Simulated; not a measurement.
# Effective band structure of Be5Pt with a Be vacancy, part 2 of 3

How much of the parent's band structure survives the defect in Be5Pt with a Be vacancy? Spin–orbit coupling is left out of the bands throughout.

DFT, PBEsol, plane-wave PAW, default files, scalar-relativistic.

So far. Step 2 (The host crystal): At -1.9 GPa the cell is away from the equilibrium volume of this level: left free, it would shrink.

### 4. Effective bands

The supercell folds the bands of 4 small cells together. Projecting each state on the small cell's wave vectors undoes that and gives the initial-state part of what angle-resolved photoemission maps, without matrix elements.

input.yaml reads:

```yaml
crystal:
  lattice:
    - [5.96260414, 0.0, 0.0]
    - [0.0, 5.96260414, 0.0]
    - [0.0, 0.0, 5.96260414]
  atoms:
    - { symbol: Pt, position: [0.0007221436, 0.0088481494, -0.0007221436] }
    - { symbol: Pt, position: [0.4911518506, 0.4992778564, -0.0007221436] }
    - { symbol: Pt, position: [0.5045381849, -0.0045381849, 0.4954618151] }
    - { symbol: Pt, position: [0.0007221436, 0.4992778564, 0.5088481494] }
    - { symbol: Be, position: [0.6245417331, 0.3751208774, 0.6246913555] }
    - { symbol: Be, position: [0.1248791226, 0.8754582669, 0.6246913555] }
    - { symbol: Be, position: [0.1149963293, 0.3850036707, 0.1332431145] }
    - { symbol: Be, position: [0.6352530292, 0.8647469708, 0.1151416312] }
    - { symbol: Be, position: [0.6352530292, 0.6151416312, 0.3647469708] }
    - { symbol: Be, position: [0.1248791226, 0.1246913555, 0.3754582669] }
    - { symbol: Be, position: [0.1149963293, 0.6332431145, 0.8850036707] }
    - { symbol: Be, position: [0.6245417331, 0.1246913555, 0.8751208774] }
    - { symbol: Be, position: [0.3754630994, 0.6245922838, 0.6245369006] }
    - { symbol: Be, position: [0.8754077162, 0.1245369006, 0.6245369006] }
    - { symbol: Be, position: [0.3754630994, 0.1245369006, 0.1245922838] }
    - { symbol: Be, position: [0.3753086445, 0.3751208774, 0.3754582669] }
    - { symbol: Be, position: [0.8848583688, 0.8647469708, 0.3647469708] }
    - { symbol: Be, position: [0.8667568855, 0.3850036707, 0.8850036707] }
    - { symbol: Be, position: [0.3753086445, 0.8754582669, 0.8751208774] }
    - { symbol: Be, position: [0.748895662, 0.751104338, 0.7468178762] }
    - { symbol: Be, position: [0.2482479664, 0.2517520336, 0.7517520336] }
    - { symbol: Be, position: [0.2531821238, 0.751104338, 0.251104338] }
    - { symbol: Be, position: [0.748895662, 0.2468178762, 0.251104338] }
kpoints:
  mp_grid: { grid: [6, 6, 6] }
scf:
  occupations: { method: fermi_dirac, width: 0.05 }
  n_extra_bands: 24
hamiltonian:
  xc: pbesol
  pseudopotentials: { kind: paw }
output:
  forces: true
  stress: true
  dos:
    projected:
      site_lists:
        Pt1: [0, 1, 3]
        Pt3: [2]
        Be5: [4, 5, 9, 11, 15, 18]
        Be7: [6, 10, 17]
        Be8: [7, 8, 16]
        Be13: [12, 13, 14]
        Be20: [19, 21, 22]
        Be21: [20]
    de: 0.05
    e_range: [-30, 12]
    method: { smearing: { sigma: 0.1, scheme: gaussian } }
  eigenstates:
    kpoints:
      - [0.0, 0.0, 0.0]
      - [0.0, 0.0, -0.1]
      - [0.0, 0.0, -0.2]
      - [0.0, 0.0, -0.3]
      - [0.0, 0.0, -0.4]
      - [0.0, 0.0, -0.5]
      # [... 33 more points ...]
      - [0.25, 0.0, 0.0]
      - [0.125, 0.0, 0.0]
    e_range: [-9.0, 4.0]
    unfold: { supercell_matrix: [[-1, 1, 1], [1, -1, 1], [1, 1, -1]] }
  write_density: true
  write_potential: true
  elf: true
  volumetric_format: npy
```

Launch:

```console
$ dft run input.yaml --threads 2 --pin off --max-ram 6144MiB --backend cpu --events-out ev --progress --plain --runs-dir out
```

Numbers of over 12 decimals in the logs are rounded to 6 here.

Log:

```text
[...]
Crystal: 23 atoms, lattice volume = 211.986 Å³
Basis set: ecut = 420 eV, 4139 PW (Γ), exchange–correlation on 80×80×80 points (8 copies of the dense FFT grid, shifted against one another)
Bands: 79, of which v1, the nominal top of the filled ones, is band 55 counted from 1 (54 counted from 0)
Symmetry: 6 space group operations
[...]
k-points: 32 of 216 (time reversal used)
[...]
SCF iter   1: F=—  HF=-51261.575929 eV  |F-HF|=—  |Δ(HF+E_count)|=         —  Δρ=6.81e-3  dr2=1.17e-1  ethr=1.77e-3  ⟨swp⟩=8.7  Hψ=13788  notcnv=0  defer=352
[...]
SCF iter   7: F=-51261.541912 eV  HF=-51261.541912 eV  |F-HF|=1.40e-8  |Δ(HF+E_count)|=   6.84e-8  Δρ=2.04e-6  dr2=2.08e-8  ethr=9.09e-11  ⟨swp⟩=17.8  Hψ=18720  notcnv=0
SCF 1 converged in 7 iterations: F = -51261.541912 eV  dr2 = 2.08e-8
[...]
NSCF: frozen V_eff on 41 k-points
SCF converged after 7 iterations
Free energy (F): -51261.541912 eV
[...]
Internal energy: -51261.508607 eV  (E = F + TS)
E sigma→0 (E₀):  -51261.525259 eV
Entropy (-TS):   -0.033305 eV (-1.448 meV/atom)
Fermi energy:    11.871975 eV
[...]
--- Forces (eV/Å), atoms counted from 1 ---
  atom   1  Pt     0.01561305    -0.01628143    -0.01561305
  atom   2  Pt     0.01628143    -0.01561305    -0.01561305
  atom   3  Pt    -0.02488613     0.02488613     0.02488613
  atom   4  Pt     0.01561305    -0.01561305    -0.01628143
  atom   5  Be    -0.00214296    -0.01280412    -0.00993875
  atom   6  Be     0.01280412     0.00214296    -0.00993875
  atom   7  Be    -0.01791871     0.01791871     0.03225404
  atom   8  Be    -0.00332110     0.00332110    -0.00268760
  atom   9  Be    -0.00332110    -0.00268760     0.00332110
  atom  10  Be     0.01280412    -0.00993875     0.00214296
  atom  11  Be    -0.01791871     0.03225404     0.01791871
  atom  12  Be    -0.00214296    -0.00993875    -0.01280412
  atom  13  Be    -0.00642730    -0.01442517     0.00642730
  atom  14  Be     0.01442517     0.00642730     0.00642730
  atom  15  Be    -0.00642730     0.00642730    -0.01442517
  atom  16  Be     0.00993875    -0.01280412     0.00214296
  atom  17  Be     0.00268760     0.00332110     0.00332110
  atom  18  Be    -0.03225404     0.01791871     0.01791871
  atom  19  Be     0.00993875     0.00214296    -0.01280412
  atom  20  Be    -0.00256314     0.00256314    -0.00529566
  atom  21  Be     0.00647668    -0.00647668    -0.00647668
  atom  22  Be     0.00529566     0.00256314     0.00256314
  atom  23  Be    -0.00256314    -0.00529566     0.00256314
  max |Σ_I F_I| component: 8.19e-6 eV/Å
--- Stress (GPa, compression-positive) ---
       -3.747579       2.047440       2.047440
        2.047440      -3.747579      -2.047440
        2.047440      -2.047440      -3.747579
  P = ⅓ Tr σ = -3.7476 GPa (-37.476 kbar)
--- Band table (eV; the first three rows and the last of 32) ---
  k-point 0: bands = [... 51 lower, 10.5358, 11.3396, 12.3044, 12.4724, 12.4724, 12.8467, 12.8467, 13.6007, ... 20 higher]
  k-point 1: bands = [... 51 lower, 10.7933, 11.4134, 12.0856, 12.1752, 12.3519, 12.8355, 12.8893, 13.5840, ... 20 higher]
  k-point 2: bands = [... 51 lower, 11.2466, 11.3461, 11.6896, 11.7226, 12.1475, 12.8560, 13.0669, 13.6054, ... 20 higher]
  k-point 31: bands = [... 51 lower, 10.7060, 10.7060, 11.3388, 11.5284, 11.5284, 14.8994, 14.9153, 14.9153, ... 20 higher]
```

Elapsed: 91 s, on 2 threads of Arm Neoverse V1, shared host; peak memory 0.91 GiB; 3 min of CPU time.

Numbers from this step:

```yaml
pressure: -3.748 GPa
zero_of_energy: Fermi level
share_of_occupied_states_in_no_projected_shell: 0.1703 of the occupied states in the window
dos_at_the_fermi_level: 4.031 states/eV/cell
```

A(k,E), total over k along the path and E. Zero: Fermi level.

Values in eV⁻¹, 12 rows by 16 columns, each cell a mean:
```
0.2 0.7 0.8 0.3 0.4 0.6 0.0 0.1 0.3 0.3 0.1 0.0 0.0 0.3 0.5 0.3
2.3 0.3 0.3 0.8 0.7 0.1 0.1 0.8 1.4 2.4 1.2 0.1 0.0 0.1 1.0 0.8
0.7 1.6 0.1 0.3 0.5 0.4 0.4 0.4 1.2 0.5 1.0 1.2 0.7 0.6 0.5 0.4
0.1 1.2 0.9 0.8 0.7 0.7 1.1 1.0 0.5 0.1 0.6 1.1 1.5 0.7 0.2 0.7
0.1 0.4 2.0 0.2 0.2 0.9 1.0 1.2 0.1 0.1 0.5 0.8 1.1 1.2 0.4 0.2
1.1 0.8 0.9 1.7 1.8 1.8 1.1 0.8 1.0 1.1 0.8 0.2 0.1 0.9 1.5 1.4
0.3 0.4 1.3 3.8 3.1 1.7 1.8 1.2 0.4 0.3 0.7 2.4 2.4 2.1 3.3 4.0
2.1 2.7 2.2 1.1 1.2 1.3 2.0 2.0 2.2 2.1 2.0 1.2 1.2 1.3 0.4 1.0
2.8 2.1 1.3 0.5 0.6 1.0 0.7 2.0 2.8 2.7 2.7 1.6 1.5 1.4 0.6 0.6
0.2 0.4 0.9 1.7 1.8 1.3 1.6 0.7 0.2 0.2 0.3 0.7 0.3 0.7 2.5 1.8
0.0 0.0 0.1 0.3 0.8 1.7 0.4 0.0 0.0 0.0 0.0 0.4 0.8 1.5 1.1 0.8
0.0 0.0 0.1 0.7 0.3 0.1 0.6 0.1 0.0 0.0 0.0 0.2 1.0 0.5 0.0 0.4
```
Columns: k along the path (Å⁻¹) from 0 to 4.73 (not evenly spaced); rows upwards: E (eV) from -8.7 to 1.99.

Peaks of A(k,E) at the labelled points: for each region the eleven nearest the zero at most, each over 6 % of that point's highest, less those above the energy where the solved bands run out; weight and spread sum the levels within three half widths or 0.3 eV, so near peaks share levels. Peaks of the spectral function, the first 40 of 60 rows:

```csv
point,weight on,E (eV),A (1/eV),weight near the peak,rms spread of levels (eV)
Γ,total,-5.36,16.87,2.774,0.011
Γ,total,-4.76,5.717,1.896,0.123
Γ,total,-4.5,6.684,1.896,0.123
Γ,total,-3.02,1.394,1.036,0.118
Γ,total,-2.8,4.833,1.036,0.118
Γ,total,0.44,5.516,2.318,0.078
Γ,total,0.6,10.5,2.318,0.078
Γ,total,0.98,2.457,0.354,0
Γ,total,1.72,1.282,0.199,0
X,total,-3.92,5.391,2.304,0.128
X,total,-3.8,5.921,3.292,0.16
X,total,-3.58,7.984,2.96,0.112
X,total,-3.02,4.667,0.988,0.076
X,total,-2.8,0.818,0.988,0.076
X,total,-1.34,4.227,0.663,0
X,total,-0.54,1.858,0.293,0
X,total,0.44,0.671,0.227,0.082
X,total,0.6,1.013,0.227,0.082
X,total,0.98,3.492,0.549,0
X,total,1.72,1.675,0.267,0
U,total,-2.58,2.383,1.043,0.194
U,total,-2.3,3.199,0.845,0.15
U,total,-2.08,0.504,0.718,0.207
U,total,-1.84,1.363,0.239,0.086
U,total,-1.14,2.244,0.433,0.084
U,total,-0.98,0.608,0.433,0.084
U,total,-0.6,0.518,0.097,0.129
U,total,-0.22,2.997,0.467,0
U,total,1.36,2.12,0.823,0.133
U,total,1.62,3.285,1.011,0.176
U,total,1.84,1.342,0.693,0.1
K,total,-3.66,1.675,0.957,0.094
K,total,-3.32,5.527,1.632,0.145
K,total,-3.1,4.613,1.515,0.111
K,total,-2.74,1.813,0.358,0.124
K,total,-2.34,3.65,0.65,0.048
K,total,-1.98,2.612,0.398,0.005
K,total,-0.98,3.525,0.603,0.047
K,total,-0.58,1.719,0.26,0
K,total,-0.16,1.304,0.199,0
```

The DOS has structure finer than the step of the table below, so its rows give means over 0.5 eV, whole bins alone (the curve runs from -12.3 to 7.58 eV). Peaks (eV: height): total -6.22: 12.7, -5.33: 15.8, -3.92: 20.9, 7.17: 13.2; Pt 5d -5.22: 11.4, -3.92: 18.2; Be 2s -7.22: 3.70, -6.92: 4.99, -6.22: 5.94, -2.02: 3.69; Be 2p* -1.12: 3.77, 4.97: 5.72, 6.08: 5.04, 7.17: 8.36; Pt 6s -8.32: 1.13, -7.92: 1.06, -4.53: 1.25, -3.62: 0.986.

* holds the states left over by the projection beside any projected weight of its own, shared among the starred shells. The DOS by E, zero at the Fermi level; means over each step; values in states/eV/cell:

```csv
E (eV),total,Pt 5d,Be 2s,Be 2p*,Pt 6s,Pt 6p*
-11.5,0,0,0,0,0,0
-11.0,0.00152,0,0.00109,9.9e-6,4.1e-4,2.3e-6
-10.5,0.503,0.00157,0.361,0.00360,0.136,0.00131
-10.0,1.47,0.00914,1.05,0.0126,0.397,0.00655
-9.5,2.02,0.0286,1.42,0.0216,0.547,0.0123
-9.0,2.75,0.0915,1.85,0.0377,0.747,0.0198
-8.5,3.21,0.207,2.02,0.0558,0.908,0.0240
-8.0,3.48,0.345,2.05,0.0744,0.979,0.0273
-7.5,3.53,0.461,2.28,0.0906,0.671,0.0360
-7.0,5.10,1.11,3.41,0.160,0.364,0.0600
-6.5,7.95,2.81,4.36,0.334,0.348,0.0979
-6.0,9.84,4.82,4.07,0.510,0.319,0.126
-5.5,12.0,7.65,2.64,0.872,0.624,0.192
-5.0,12.1,8.44,1.76,0.973,0.747,0.212
-4.5,14.6,11.0,1.37,1.02,0.985,0.222
-4.0,18.9,15.9,0.908,0.916,0.940,0.199
-3.5,11.5,8.45,1.32,0.739,0.791,0.165
-3.0,6.05,2.51,1.69,1.10,0.526,0.240
-2.5,7.17,2.93,2.34,1.36,0.244,0.296
-2.0,10.2,3.22,3.20,2.93,0.227,0.624
-1.5,8.08,1.93,2.22,3.04,0.249,0.644
-1.0,6.95,1.16,1.59,3.24,0.267,0.685
-0.5,5.90,0.757,1.28,3.02,0.193,0.638
0.0,4.07,0.444,0.792,2.24,0.124,0.472
0.5,2.29,0.191,0.281,1.44,0.0734,0.304
1.0,1.55,0.311,0.405,0.682,0.0133,0.144
1.5,2.77,0.493,0.766,1.21,0.0414,0.256
2.0,4.19,0.572,0.953,2.15,0.0665,0.452
2.5,3.93,0.402,0.616,2.37,0.0488,0.498
3.0,3.52,0.326,0.701,2.03,0.0377,0.427
3.5,4.59,0.311,1.46,2.22,0.135,0.467
4.0,7.01,0.366,1.91,3.63,0.345,0.764
4.5,6.86,0.327,1.45,3.92,0.335,0.827
5.0,8.33,0.372,1.68,4.96,0.264,1.05
5.5,6.37,0.221,1.43,3.61,0.342,0.761
6.0,8.07,0.277,2.13,4.30,0.459,0.906
6.5,7.89,0.284,2.17,4.32,0.213,0.910
7.0,10.2,0.247,2.14,6.29,0.222,1.33
```

This run's widths, added to any smearing of the DOS itself: Gaussian 0.35 eV, Lorentzian 0.2 eV plus 0.08 an eV of depth. Table of intensity by binding energy, zero at the Fermi level; values in % of the maximum within 13 eV:

```csv
binding energy (eV),21.2 eV,40.8 eV,1486.7 eV,2150 eV,5414.7 eV
-1.0,1.39,1.26,1.20,1.20,1.21
-0.5,2.13,1.84,1.73,1.73,1.75
0.0,7.00,5.26,4.70,4.69,4.82
0.5,13.3,10.0,8.93,8.90,9.14
1.0,18.0,14.3,13.0,13.0,13.2
1.5,25.3,21.4,19.8,19.8,19.9
2.0,33.3,29.5,27.6,27.5,27.6
2.5,32.8,30.2,28.9,28.8,28.9
3.0,37.4,35.7,34.9,34.9,35.1
3.5,70.3,69.7,69.4,69.4,69.6
4.0,99.7,99.7,99.7,99.7,99.7
4.5,84.1,83.6,83.4,83.4,83.5
5.0,69.4,68.3,67.7,67.6,67.7
5.5,58.5,56.8,55.7,55.6,55.6
6.0,43.2,40.9,39.2,39.1,39.0
6.5,30.3,27.7,25.9,25.7,25.8
7.0,18.7,16.4,15.0,14.9,15.1
7.5,11.9,10.1,9.19,9.14,9.61
8.0,8.66,7.01,6.47,6.46,7.10
8.5,6.68,5.16,4.72,4.72,5.36
9.0,5.08,3.76,3.38,3.37,3.92
9.5,3.78,2.73,2.41,2.41,2.84
10.0,2.76,2.00,1.76,1.75,2.06
10.5,1.88,1.42,1.27,1.26,1.45
11.0,1.27,1.02,0.937,0.935,1.03
11.5,-,0.793,0.741,0.739,0.791
12.0,-,0.651,0.613,0.612,0.646
```

Maxima picked by a test of local sharpness, so broad peaks and shoulders can be missing; peaks within 0.45 eV of a curve's cut are left out. Valence peaks, by row:

```csv
photon energy (eV),binding energy (eV),height (% of the maximum within 13 eV),main shell,its share (%)
21.2,4,100,Pt 5d,96.85
21.2,2.1,33.63,Pt 5d,79.57
40.8,4,100,Pt 5d,98.74
1487,4,100,Pt 5d,98.87
2150,4,100,Pt 5d,98.82
5415,4,100,Pt 5d,97.94
```

Shapes are the site's partial DOS without matrix elements, which overweights lines from ligand s bands. Intensity, Pt L-beta5 against emission energy less the core level's binding energy, zero at the Fermi level; read off at these points:

emission energy less the core level's binding energy (eV), intensity, Pt L-beta5 (% of the unpolarised maximum) and a bar from the least value:
```
   -12.00       15.1 
   -11.50       17.0 #
   -11.00       19.4 ##
   -10.50       22.3 ###
   -10.00       25.7 ####
    -9.50       29.8 #####
    -9.00       34.8 #######
    -8.50       40.7 #########
    -8.00       47.6 ###########
    -7.50       55.6 ##############
    -7.00       64.4 #################
    -6.50       73.6 #####################
    -6.00       82.7 ########################
    -5.50       90.7 ###########################
    -5.00       96.7 #############################
    -4.50       99.7 ##############################
    -4.32      100.0 ##############################
    -4.00       99.3 ##############################
    -3.50       95.6 ############################
    -3.00       89.2 ##########################
    -2.50       81.2 #######################
    -2.00       72.4 ####################
    -1.50       63.7 #################
    -1.00       55.4 ##############
    -0.50       47.7 ############
     0.00       40.9 #########
     0.50       34.9 #######
     1.00       29.9 #####
```

Broadened DOS, unweighted empty DOS against E, zero at the Fermi level; read off at these points:

E (eV), broadened DOS, unweighted empty DOS (states/eV/cell) and a bar:
```
   -0.750       0.00 
   -0.500       0.04 
   -0.250       0.39 #
    0.000       1.38 #####
    0.250       2.25 ########
    0.500       2.22 ########
    0.750       1.70 ######
    1.000       1.65 ######
    1.250       2.10 #######
    1.500       2.80 ##########
    1.750       3.55 #############
    2.000       4.10 ###############
    2.250       4.31 ###############
    2.500       3.91 ##############
    2.750       3.65 #############
    3.000       3.57 #############
    3.250       3.74 #############
    3.500       4.71 #################
    3.750       6.03 #####################
    4.000       6.78 ########################
    4.250       6.72 ########################
    4.500       7.04 #########################
    4.750       8.00 ############################
    4.875       8.26 #############################
    5.000       8.07 #############################
    5.250       6.94 #########################
    5.500       6.55 #######################
    5.750       7.31 ##########################
    6.000       8.01 ############################
    6.250       8.19 #############################
    6.500       7.95 ############################
    6.750       8.44 ##############################
```

[end of part 2 of 3]

[Logs are printed without paths, hosts, clocks, repeated set-up lines and the standing remarks that a program may print on its own settings, such as how far it seeks lower states.]

[Hosts, paths, dates, database ids (printed as entryN), source tags and the programs' standing remarks are cut or masked in the printed files.]

[Maps of the electrostatic potential energy from the program leave out the sawtooth potential of an applied field or a dipole correction, so their vacuum need not be flat; work functions include it.]
